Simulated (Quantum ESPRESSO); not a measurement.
# KClO2: valence-band photoemission, part 2 of 16

Wanted: projected DOS of KClO2, weighted into photoemission and X-ray emission spectra, at several levels of theory.

Quantum ESPRESSO 7.5; DFT, PBEsol, plane waves, ultrasoft GBRV pseudopotentials, scalar-relativistic (the session's first sound run).

So far. Step 2 (The base run: self-consistent run): At this level the gap is 2.19 eV on the k-mesh of the self-consistent run, which can miss the band edges.

**3. The base run: levels for the DOS**

The levels for the density of states are solved on the fixed potential, without another SCF cycle.

nscf.in reads:

```
&control
  calculation = 'nscf'
  prefix = 'pes'
  outdir = './tmp'
  pseudo_dir = './pp'
  verbosity = 'high'
/
&system
  ibrav = 0
  nat = 8
  ntyp = 3
  ecutwfc = 40.0
  ecutrho = 200.0
  occupations = 'smearing'
  nbnd = 48
  smearing = 'fd'
  degauss = 0.00147
/
&electrons
  conv_thr = 4.8e-08
  mixing_beta = 0.5
  electron_maxstep = 120
  diago_full_acc = .true.
/
ATOMIC_SPECIES
K 39.0983 k_pbesol_v1.4.uspp.F.UPF
Cl 35.4500 cl_pbesol_v1.4.uspp.F.UPF
O 15.9990 o_pbesol_v1.2.uspp.F.UPF
CELL_PARAMETERS angstrom
 3.072300000 -3.189900000 0.000000000
 3.072300000 3.189900000 0.000000000
 0.000000000 0.000000000 7.375500000
ATOMIC_POSITIONS crystal
K 0.000000000 0.000000000 0.500000000
K 0.000000000 0.000000000 0.000000000
Cl 0.468610000 0.531390000 0.750000000
Cl 0.531390000 0.468610000 0.250000000
O 0.881600000 0.531000000 0.250000000
O 0.118400000 0.469000000 0.750000000
O 0.531000000 0.881600000 0.750000000
O 0.469000000 0.118400000 0.250000000
K_POINTS automatic
8 8 6 0 0 0
```

Command:

```bash
$ OMP_NUM_THREADS=1 mpirun -n 4 pw.x -nk 4 -in nscf.in > nscf.out
```

The program printed:

```text
[banner, memory and clock lines left out]
Program PWSCF v.7.5 starts

          URL

     Atomic positions and unit cell read from directory:
     ./tmp/pes.save/

     Message from routine setup:
     using ibrav=0 with symmetry is DISCOURAGED, use correct ibrav instead

     G-vector sticks info

     bravais-lattice index     =            0
     lattice parameter (alat)  =       8.3693  a.u.
     unit-cell volume          =     975.5707 (a.u.)^3
     number of atoms/cell      =            8
     number of atomic types    =            3
     number of electrons       =        56.00
     number of Kohn-Sham states=           48
     kinetic-energy cutoff     =      40.0000  Ry
     charge density cutoff     =     200.0000  Ry
     Exchange-correlation= SLA  PW   PSX  PSC
                           (   1   4  10   8   0   0   0)

     celldm(1)=   8.369266  celldm(2)=   0.000000  celldm(3)=   0.000000
     celldm(4)=   0.000000  celldm(5)=   0.000000  celldm(6)=   0.000000

     crystal axes: (cart. coord. in units of alat)
               a(1) = (   0.693705  -0.720259   0.000000 )
               a(2) = (   0.693705   0.720259   0.000000 )
               a(3) = (   0.000000   0.000000   1.665340 )

     reciprocal axes: (cart. coord. in units 2 pi/alat)
               b(1) = (  0.720767 -0.694195  0.000000 )
               b(2) = (  0.720767  0.694195 -0.000000 )
               b(3) = ( -0.000000  0.000000  0.600478 )

     PseudoPot. # 1 for K  read from file:
     ./pp/k_pbesol_v1.4.uspp.F.UPF
     Pseudo is Ultrasoft + core correction, Zval =  9.0
     Generated by new atomic code, or converted to UPF format
     Using radial grid of  841 points,  6 beta functions with:
                l(1) =   0
                l(2) =   0
                l(3) =   1
                l(4) =   1
                l(5) =   2
                l(6) =   2
     Q(r) pseudized with  6 coefficients,  rinner =    1.500   1.500   1.500
                                                       1.500   1.500

     PseudoPot. # 2 for Cl read from file:
     ./pp/cl_pbesol_v1.4.uspp.F.UPF
     Pseudo is Ultrasoft + core correction, Zval =  7.0
     Generated by new atomic code, or converted to UPF format
     Using radial grid of  909 points,  6 beta functions with:
                l(1) =   0
                l(2) =   0
                l(3) =   1
                l(4) =   1
                l(5) =   2
                l(6) =   2
     Q(r) pseudized with  8 coefficients,  rinner =    1.300   1.300   1.300
                                                       1.300   1.300

     PseudoPot. # 3 for O  read from file:
     ./pp/o_pbesol_v1.2.uspp.F.UPF
     Pseudo is Ultrasoft + core correction, Zval =  6.0
     Generated by new atomic code, or converted to UPF format
     Using radial grid of  737 points,  5 beta functions with:
                l(1) =   0
                l(2) =   0
                l(3) =   1
                l(4) =   1
                l(5) =   2
     Q(r) pseudized with  8 coefficients,  rinner =    0.900   0.900   0.900
                                                       0.900   0.900

     atomic species   valence    mass     pseudopotential
     K                 9.00    39.09830     K ( 1.00)
     Cl                7.00    35.45000     Cl( 1.00)
     O                 6.00    15.99900     O ( 1.00)

      8 Sym. Ops., with inversion, found ( 4 have fractional translation)

                                    s                        frac. trans.

      isym =  1     identity

 cryst.   s( 1) = (     1          0          0      )
                  (     0          1          0      )
                  (     0          0          1      )

 cart.    s( 1) = (  1.0000000 -0.0000000  0.0000000 )
                  (  0.0000000  1.0000000  0.0000000 )
                  (  0.0000000  0.0000000  1.0000000 )

      isym =  2     180 deg rotation - cart. axis [0,0,1]

 cryst.   s( 2) = (    -1          0          0      )    f =(  0.0000000 )
                  (     0         -1          0      )       (  0.0000000 )
                  (     0          0          1      )       ( -0.5000000 )

 cart.    s( 2) = ( -1.0000000  0.0000000  0.0000000 )    f =(  0.0000000 )
                  ( -0.0000000 -1.0000000  0.0000000 )       (  0.0000000 )
                  (  0.0000000  0.0000000  1.0000000 )       ( -0.8326701 )

      isym =  3     180 deg rotation - cart. axis [0,1,0]

 cryst.   s( 3) = (     0         -1          0      )    f =(  0.0000000 )
                  (    -1          0          0      )       (  0.0000000 )
                  (     0          0         -1      )       ( -0.5000000 )

 cart.    s( 3) = ( -1.0000000 -0.0000000  0.0000000 )    f =(  0.0000000 )
                  ( -0.0000000  1.0000000  0.0000000 )       (  0.0000000 )
                  (  0.0000000  0.0000000 -1.0000000 )       ( -0.8326701 )

      isym =  4     180 deg rotation - cart. axis [1,0,0]

 cryst.   s( 4) = (     0          1          0      )
                  (     1          0          0      )
                  (     0          0         -1      )

 cart.    s( 4) = (  1.0000000  0.0000000  0.0000000 )
                  (  0.0000000 -1.0000000  0.0000000 )
                  (  0.0000000  0.0000000 -1.0000000 )

      isym =  5     inversion

 cryst.   s( 5) = (    -1          0          0      )
                  (     0         -1          0      )
                  (     0          0         -1      )

 cart.    s( 5) = ( -1.0000000  0.0000000  0.0000000 )
                  ( -0.0000000 -1.0000000  0.0000000 )
                  (  0.0000000  0.0000000 -1.0000000 )

      isym =  6     inv. 180 deg rotation - cart. axis [0,0,1]

 cryst.   s( 6) = (     1          0          0      )    f =(  0.0000000 )
                  (     0          1          0      )       (  0.0000000 )
                  (     0          0         -1      )       ( -0.5000000 )

 cart.    s( 6) = (  1.0000000 -0.0000000  0.0000000 )    f =(  0.0000000 )
                  (  0.0000000  1.0000000  0.0000000 )       (  0.0000000 )
                  (  0.0000000  0.0000000 -1.0000000 )       ( -0.8326701 )

      isym =  7     inv. 180 deg rotation - cart. axis [0,1,0]

 cryst.   s( 7) = (     0          1          0      )    f =(  0.0000000 )
                  (     1          0          0      )       (  0.0000000 )
                  (     0          0          1      )       ( -0.5000000 )

 cart.    s( 7) = (  1.0000000  0.0000000  0.0000000 )    f =(  0.0000000 )
                  (  0.0000000 -1.0000000  0.0000000 )       (  0.0000000 )
                  (  0.0000000  0.0000000  1.0000000 )       ( -0.8326701 )

[...]
occupation numbers
[...]
k = 0.0901 0.0868-0.3002 (  4178 PWs)   bands (ev):

[...]
occupation numbers
[...]
k = 0.1802 0.1735 0.0000 (  4184 PWs)   bands (ev):

[...]
occupation numbers
[...]
k = 0.1802 0.1735 0.1001 (  4175 PWs)   bands (ev):

[...]
occupation numbers
[...]
k = 0.1802 0.1735 0.2002 (  4173 PWs)   bands (ev):

[...]
occupation numbers
[...]
k = 0.1802 0.1735-0.3002 (  4180 PWs)   bands (ev):

[...]
occupation numbers
[...]
k = 0.2703 0.2603 0.0000 (  4157 PWs)   bands (ev):

[...]
occupation numbers
[...]
k = 0.2703 0.2603 0.1001 (  4161 PWs)   bands (ev):

[...]
occupation numbers
[...]
k = 0.2703 0.2603 0.2002 (  4180 PWs)   bands (ev):

[...]
occupation numbers
[...]
k = 0.2703 0.2603-0.3002 (  4172 PWs)   bands (ev):

[...]
occupation numbers
[...]
k =-0.3604-0.3471 0.0000 (  4166 PWs)   bands (ev):

[...]
k =-0.3604-0.3471 0.1001 (  4166 PWs)   bands (ev):

[...]
k =-0.3604-0.3471 0.2002 (  4172 PWs)   bands (ev):

[...]
k =-0.3604-0.3471-0.3002 (  4172 PWs)   bands (ev):

[...]
k = 0.1802 0.0000 0.0000 (  4157 PWs)   bands (ev):

[...]
k = 0.1802 0.0000 0.1001 (  4182 PWs)   bands (ev):

[...]
k = 0.1802 0.0000 0.2002 (  4171 PWs)   bands (ev):

[...]
k = 0.1802 0.0000-0.3002 (  4164 PWs)   bands (ev):

[...]
k = 0.2703 0.0868 0.0000 (  4167 PWs)   bands (ev):

[...]
k = 0.2703 0.0868-0.3002 (  4166 PWs)   bands (ev):

[...]
k = 0.3604 0.1735-0.3002 (  4168 PWs)   bands (ev):

[...]
k =-0.2703-0.4339 0.0000 (  4152 PWs)   bands (ev):

[...]
k =-0.2703-0.4339 0.1001 (  4164 PWs)   bands (ev):

[...]
k =-0.2703-0.4339 0.2002 (  4169 PWs)   bands (ev):

[...]
k =-0.2703-0.4339-0.3002 (  4170 PWs)   bands (ev):

[...]
k =-0.1802-0.3471 0.0000 (  4163 PWs)   bands (ev):

[...]
k =-0.1802-0.3471 0.1001 (  4167 PWs)   bands (ev):

[...]
k =-0.1802-0.3471 0.2002 (  4181 PWs)   bands (ev):

[...]
k =-0.1802-0.3471-0.3002 (  4168 PWs)   bands (ev):

[...]
k =-0.0901-0.2603 0.0000 (  4176 PWs)   bands (ev):

[...]
k =-0.0901-0.2603 0.1001 (  4181 PWs)   bands (ev):

[...]
k =-0.0901-0.2603 0.2002 (  4184 PWs)   bands (ev):

[...]
k =-0.0901-0.2603-0.3002 (  4178 PWs)   bands (ev):

[...]
k = 0.0000-0.1735 0.0000 (  4198 PWs)   bands (ev):

[...]
k = 0.0000-0.1735 0.1001 (  4182 PWs)   bands (ev):

[...]
k = 0.0000-0.1735 0.2002 (  4187 PWs)   bands (ev):

[...]
k = 0.0000-0.1735-0.3002 (  4194 PWs)   bands (ev):

[...]
k = 0.3604 0.0000 0.1001 (  4168 PWs)   bands (ev):

[...]
k = 0.3604 0.0000 0.2002 (  4179 PWs)   bands (ev):

[...]
k = 0.3604 0.0000-0.3002 (  4164 PWs)   bands (ev):

[...]
k = 0.4505 0.0868 0.0000 (  4162 PWs)   bands (ev):

[...]
k = 0.4505 0.0868 0.1001 (  4166 PWs)   bands (ev):

[...]
k = 0.4505 0.0868 0.2002 (  4159 PWs)   bands (ev):

[...]
k = 0.4505 0.0868-0.3002 (  4166 PWs)   bands (ev):

[...]
k =-0.1802-0.5206 0.0000 (  4152 PWs)   bands (ev):

[...]
k =-0.1802-0.5206 0.1001 (  4162 PWs)   bands (ev):

[...]
k =-0.1802-0.5206 0.2002 (  4166 PWs)   bands (ev):

[...]
k =-0.1802-0.5206-0.3002 (  4160 PWs)   bands (ev):

[...]
k =-0.0901-0.4339 0.0000 (  4150 PWs)   bands (ev):

[...]
k =-0.0901-0.4339 0.1001 (  4170 PWs)   bands (ev):

[...]
k =-0.0901-0.4339 0.2002 (  4166 PWs)   bands (ev):

[...]
k =-0.0901-0.4339-0.3002 (  4164 PWs)   bands (ev):

[...]
k = 0.0000-0.3471 0.0000 (  4164 PWs)   bands (ev):

[...]
k = 0.0000-0.3471 0.1001 (  4179 PWs)   bands (ev):

[...]
k = 0.0000-0.3471 0.2002 (  4183 PWs)   bands (ev):

[...]
k = 0.0000-0.3471-0.3002 (  4168 PWs)   bands (ev):

[...]
k = 0.5406 0.0000 0.0000 (  4146 PWs)   bands (ev):

[...]
k = 0.5406 0.0000 0.1001 (  4149 PWs)   bands (ev):

[...]
k = 0.5406 0.0000 0.2002 (  4162 PWs)   bands (ev):

[...]
k = 0.5406 0.0000-0.3002 (  4162 PWs)   bands (ev):

[...]
k =-0.0901-0.6074 0.0000 (  4138 PWs)   bands (ev):

[...]
k =-0.0901-0.6074 0.1001 (  4138 PWs)   bands (ev):

[...]
k =-0.0901-0.6074 0.2002 (  4160 PWs)   bands (ev):

[...]
k =-0.0901-0.6074-0.3002 (  4170 PWs)   bands (ev):

[...]
k =-0.0000-0.5206 0.0000 (  4134 PWs)   bands (ev):

[...]
occupation numbers
[...]
k =-0.0000-0.5206 0.1001 (  4144 PWs)   bands (ev):

[...]
occupation numbers
[...]
k =-0.0000-0.5206 0.2002 (  4155 PWs)   bands (ev):

[...]
occupation numbers
[...]
k =-0.0000-0.5206-0.3002 (  4168 PWs)   bands (ev):

[...]
occupation numbers
[...]
k =-0.7208 0.0000 0.0000 (  4148 PWs)   bands (ev):

[...]
occupation numbers
[...]
k =-0.7208 0.0000 0.1001 (  4148 PWs)   bands (ev):

[...]
occupation numbers
[...]
k =-0.7208 0.0000 0.2002 (  4156 PWs)   bands (ev):

[...]
occupation numbers
[...]
k =-0.7208 0.0000-0.3002 (  4148 PWs)   bands (ev):

[...]
10.7744  10.7744  12.6778  12.6778  13.0349  13.0349  13.3848  13.3848
    13.4151  13.4151  13.8304  13.8304  14.1379  14.1379  14.4393  14.4393

     occupation numbers
     1.0000   1.0000   1.0000   1.0000   1.0000   1.0000   1.0000   1.0000
     1.0000   1.0000   1.0000   1.0000   1.0000   1.0000   1.0000   1.0000
     1.0000   1.0000   1.0000   1.0000   1.0000   1.0000   1.0000   1.0000
     1.0000   1.0000   1.0000   1.0000   0.0000   0.0000   0.0000   0.0000
     0.0000   0.0000   0.0000   0.0000   0.0000   0.0000   0.0000   0.0000
     0.0000   0.0000   0.0000   0.0000   0.0000   0.0000   0.0000   0.0000

     the Fermi energy is     6.4114 ev
     (compare with:     6.3378 eV, computed in scf)

     XML data file, pseudopotentials, collected wavefunctions

                                        0.00s GPU  (    1651 calls)
```

Wall time 2.7 min (4 MPI ranks of Arm Neoverse V1, shared host).

This step gave:

```
Fermi energy : 6.411 eV
```

(Part 2 of 16 ends here.)

[Logs are printed without paths, hosts, clocks, repeated set-up lines and the standing remarks that a program may print on its own settings, such as how far it seeks lower states.]

[Hosts, paths, dates, database ids (printed as entryN), source tags and the programs' standing remarks are cut or masked in the printed files.]

[Maps of the electrostatic potential energy from the unnamed code leave out the sawtooth potential of an applied field or a dipole correction, so their vacuum need not be flat; work functions include it.]

[Peak lists hold at most the 14 tallest peaks of each spectrum; further lines can be left out.]
